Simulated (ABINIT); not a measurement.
# KZnF3 (Pm-3m): one start, several treatments of the self-energy, part 3 of 3

How much does the gap of KZnF3 (Pm-3m) depend on the approximation to the self-energy?

ABINIT 10.8.3.22 (patched build); PBE and many-body steps on it, plane waves. Known limits of the many-body steps: not at the basis limit; d shell near the gap, gap tends to lie low; coarse k mesh.

So far. Step 10 (One-shot Hartree-Fock): Against G0W0 in ABINIT (2×2×2 mesh, 75 bands, screening to 122.5 eV, Godby-Needs plasmon pole), the gap moves by +8.747 eV. Step 12 (G0W0, contour deformation): Against G0W0 in ABINIT (2×2×2 mesh, 75 bands, screening to 122.5 eV, Godby-Needs plasmon pole), the gap moves by −0.019 eV.

### Step 13. Screening, 2×2×2 mesh, 75 bands, screening to 122.5 eV

This step: RPA screening on PBE, plane waves, norm-conserving pseudopotentials.

run.abi reads:

```
acell 3*1.0 Angstrom
rprim 
  4.050000000000 0.000000000000 0.000000000000
  0.000000000000 4.050000000000 0.000000000000
  0.000000000000 0.000000000000 4.050000000000
ntypat 3
znucl 19 30 9
natom 5
typat 1 2 3 3 3
xred 
  0.000000000000 0.000000000000 0.000000000000
  0.500000000000 0.500000000000 0.500000000000
  0.500000000000 0.500000000000 0.000000000000
  0.000000000000 0.500000000000 0.500000000000
  0.500000000000 0.000000000000 0.500000000000
pp_dirpath "pseudos"
pseudos "K.upf, Zn.upf, F.upf"
ecut 38
ngkpt 2 2 2
nshiftk 1
shiftk 0 0 0
kptopt 1
chksymbreak 0
istwfk *1
occopt 1
irdwfk 1
optdriver 3
nband 75
ecuteps 4.5
inclvkb 2
awtr 1
symchi 1
gwcalctyp 1
nfreqre 0
nfreqim 16
indata_prefix "in"
outdata_prefix "out"
tmpdata_prefix "tmp"
```

Command:

```bash
$ abinit run.abi > log
```

Numbers of over 12 decimals in the logs are rounded to 6 here.

The log of the run:

```text
.Version 10.8.3.22 of ABINIT. v10.8.2 released Aug 2026.

 Symmetries : space group Pm -3 m (#221); Bravais cP (primitive cubic)
[... echo of the input left out ...]
== DATASET  1 ==================================================================
-   mpi_nproc: 1, omp_nthreads: -1 (-1 if OMP is not activated)

--- !DatasetInfo
iteration_state: {dtset: 1, }
dimensions: {natom: 5, nkpt: 4, mband: 75, nsppol: 1, nspinor: 1, nspden: 1, mpw: 5056, }
cutoff_energies: {ecut:  38.0, pawecutdg:  -1.0, }
[...]
No. of calculated frequencies >  15, stop printing
 For q-point:  0.000010 0.000020 0.000030
  dielectric constant =   2.3086
  dielectric constant without local fields =   2.4416

  Average fulfillment of the sum rule on Im[epsilon] for q-point    1 :     28.66  [%]
[... wings left out ...]
  q-point number  2        q = ( 0.500000, 0.000000, 0.000000) [r.l.u.]
--------------------------------------------------------------------------------
[... chi0 elements left out ...]
  [... further frequencies ...]

 No. of calculated frequencies >  15, stop printing
  Average fulfillment of the sum rule on Im[epsilon] for q-point    2 :     34.97  [%]

 [... 2 further q-points ...]
```

Elapsed: 43 s, on 1 MPI rank of Arm Neoverse V1, shared host; peak memory 0.25 GiB.

This step gave:

```
ε∞ with local fields, on this mesh, along the program's q direction : 2.309
the same without local fields                                       : 2.442
plasma frequency                                                    : 32.22 eV
plane waves in the screening matrix                                 : 203
```

### Step 14. G0W0, analytic continuation

This step: G0W0 on PBE, plane waves, norm-conserving pseudopotentials.

run.abi, as its differences from that of step 13:

```diff
@@ -26,11 +26,18 @@
 irdwfk 1
-optdriver 3
+optdriver 4
 nband 75
+gwcalctyp 1
+ecutsigx 38
+symsigma 1
+nkptgw 2
+kptgw 
+  0.5000000000 0.5000000000 0.5000000000
+  0.0000000000 0.0000000000 0.0000000000
+bdgw 
+  24 28
+  23 28
 ecuteps 4.5
-inclvkb 2
-awtr 1
-symchi 1
-gwcalctyp 1
-nfreqre 0
-nfreqim 16
+irdscr 1
+nomegasi 12
+omegasimax 25 eV
 indata_prefix "in"
```

Command:

```bash
$ abinit run.abi > log
```

The log of the run:

```text
.Version 10.8.3.22 of ABINIT. v10.8.2 released Aug 2026.

 Symmetries : space group Pm -3 m (#221); Bravais cP (primitive cubic)
[... echo of the input left out ...]
== DATASET  1 ==================================================================
-   mpi_nproc: 1, omp_nthreads: -1 (-1 if OMP is not activated)

--- !DatasetInfo
iteration_state: {dtset: 1, }
dimensions: {natom: 5, nkpt: 4, mband: 75, nsppol: 1, nspinor: 1, nspden: 1, mpw: 5056, }
cutoff_energies: {ecut:  38.0, pawecutdg:  -1.0, }
[...]
Band     E0 <VxcDFT>   SigX SigC(E0)      Z dSigC/dE  Sig(E)    E-E0       E
[...]
28   6.873  -9.920  -4.552  -2.787   0.884  -0.131  -7.663   2.257   9.130
       28   0.000   0.000   0.000  -0.011  -0.004  -0.005  -0.024  -0.024  -0.024

== END DATASET(S) ==============================================================
================================================================================

 -outvars: echo values of variables after computation  --------
           etotal      0.0000000000E+00
            nband          75
             nkpt           4
          spgroup         221
 [... the other variables as echoed above ...]

 Calculation completed.
```

Run time: 11 s. Hardware: 1 MPI rank; peak memory 0.32 GiB.

Numbers from this step:

```yaml
g0w0_gap_on_the_points_computed: 7.212 eV
starting_gap_on_the_mesh: 3.991 eV
k_of_the_valence_top: 0.5, 0.5, 0.5
k_of_the_conduction_bottom: 0, 0, 0
least_direct_g0w0_gap_on_the_computed_points: 8.906 eV
```

Against G0W0 in ABINIT (2×2×2 mesh, 75 bands, screening to 122.5 eV, Godby-Needs plasmon pole), the gap moves by −0.092 eV.

### Step 15. The runs together

Times are wall times on 1 MPI rank of Arm Neoverse V1, shared host, good to a factor of about two. A run's time includes the screening step that it read.

```tsv
run	mesh	bands	screening cutoff (eV)	DFT gap (eV)	gap on the mesh (eV)	direct (eV)	ε∞ used	time
G0W0, Godby-Needs plasmon pole	2×2×2	75	122.5	3.991	7.304	9.027	2.31	39 s
G0W0, Hybertsen-Louie plasmon pole	2×2×2	75	122.5	3.991	7.729	9.395	2.31	39 s
G0W0, von der Linden-Horsch plasmon pole	2×2×2	75	122.5	3.991	7.202	9.126	2.31	35 s
G0W0, Engel-Farid plasmon pole	2×2×2	75	122.5	3.991	7.163	8.975	2.31	35 s
one-shot SEX	2×2×2	75	122.5	3.991	5.136	7.361	2.31	33 s
one-shot COHSEX	2×2×2	75	122.5	3.991	7.998	10.067	2.31	33 s
one-shot Hartree-Fock	2×2×2	-	-	3.991	16.051	17.899	-	4.6 s
G0W0, contour deformation	2×2×2	75	122.5	3.991	7.285	8.979	2.31	41 s
G0W0, analytic continuation	2×2×2	75	122.5	3.991	7.212	8.906	2.31	54 s
```

### Step 16. Outcome

```
G0W0, Godby-Needs plasmon pole           : 7.304 eV
G0W0, Hybertsen-Louie plasmon pole       : 7.729 eV
G0W0, von der Linden-Horsch plasmon pole : 7.202 eV
G0W0, Engel-Farid plasmon pole           : 7.163 eV
one-shot SEX                             : 5.136 eV
one-shot COHSEX                          : 7.998 eV
one-shot Hartree-Fock                    : 16.051 eV
G0W0, contour deformation                : 7.285 eV
G0W0, analytic continuation              : 7.212 eV
known limits                             : not at the basis limit; d shell near the gap, gap tends to lie low; coarse k mesh
```

G0W0, Hybertsen-Louie plasmon pole: +0.425 eV against G0W0, Godby-Needs plasmon pole. G0W0, von der Linden-Horsch plasmon pole: −0.102 eV against G0W0, Godby-Needs plasmon pole. G0W0, Engel-Farid plasmon pole: −0.141 eV against G0W0, Godby-Needs plasmon pole. One-shot SEX: −2.168 eV against G0W0, Godby-Needs plasmon pole. One-shot COHSEX: +0.694 eV against G0W0, Godby-Needs plasmon pole. One-shot Hartree-Fock: +8.747 eV against G0W0, Godby-Needs plasmon pole. G0W0, contour deformation: −0.019 eV against G0W0, Godby-Needs plasmon pole. G0W0, analytic continuation: −0.092 eV against G0W0, Godby-Needs plasmon pole. Bare exchange alone opens the gap to 16.05 eV; against G0W0, correlation takes back 8.75 eV. Static COHSEX lies above G0W0: it lacks the factor Z and overstates the Coulomb hole of the filled states. Bands and cutoff are finite, so the gap is not at the basis limit. The miss can reach some tenths of an eV and take either sign; the mesh is an error of its own. In the G0W0 runs levels were corrected at 2 k points alone, so a gap called «on the mesh» is the least over those, and an edge elsewhere would be missed. The 2×2×2 mesh is coarse for this cell, which bears on the long-range parts of exchange and screening. This is the ideal cubic cell; many perovskites, halides above all, are cubic only on average, and local tilts or off-centring can widen the gap. A d shell, filled or nearly so, lies near the gap. One-shot GW converges very slowly in bands there, not always from below, and on a semilocal start the gap tends to come out low; starts rich in exact exchange can overshoot instead.

[Paths, hosts, dates, memory and timing lines, banners, echoed tables and standing remarks are left out of the program output.]

[Logs are printed without paths, hosts, clocks, repeated set-up lines and the standing remarks that a program may print on its own settings, such as how far it seeks lower states.]

[Runs of the session that timed out or met a known fault of the program may be left out.]

[Hosts, paths, dates, database ids (printed as entryN), source tags and the programs' standing remarks are cut or masked in the printed files.]

[G0W0 gaps are taken among the corrected bands and points alone; a level outside them can change the order at an edge.]

[Where the unnamed code stands beside ABINIT at settings called matched, ABINIT's density can come from a denser mesh and the files from another edition; pairs whose starting gaps differed by over 0.03 eV were left out, so agreement reads better than it is.]
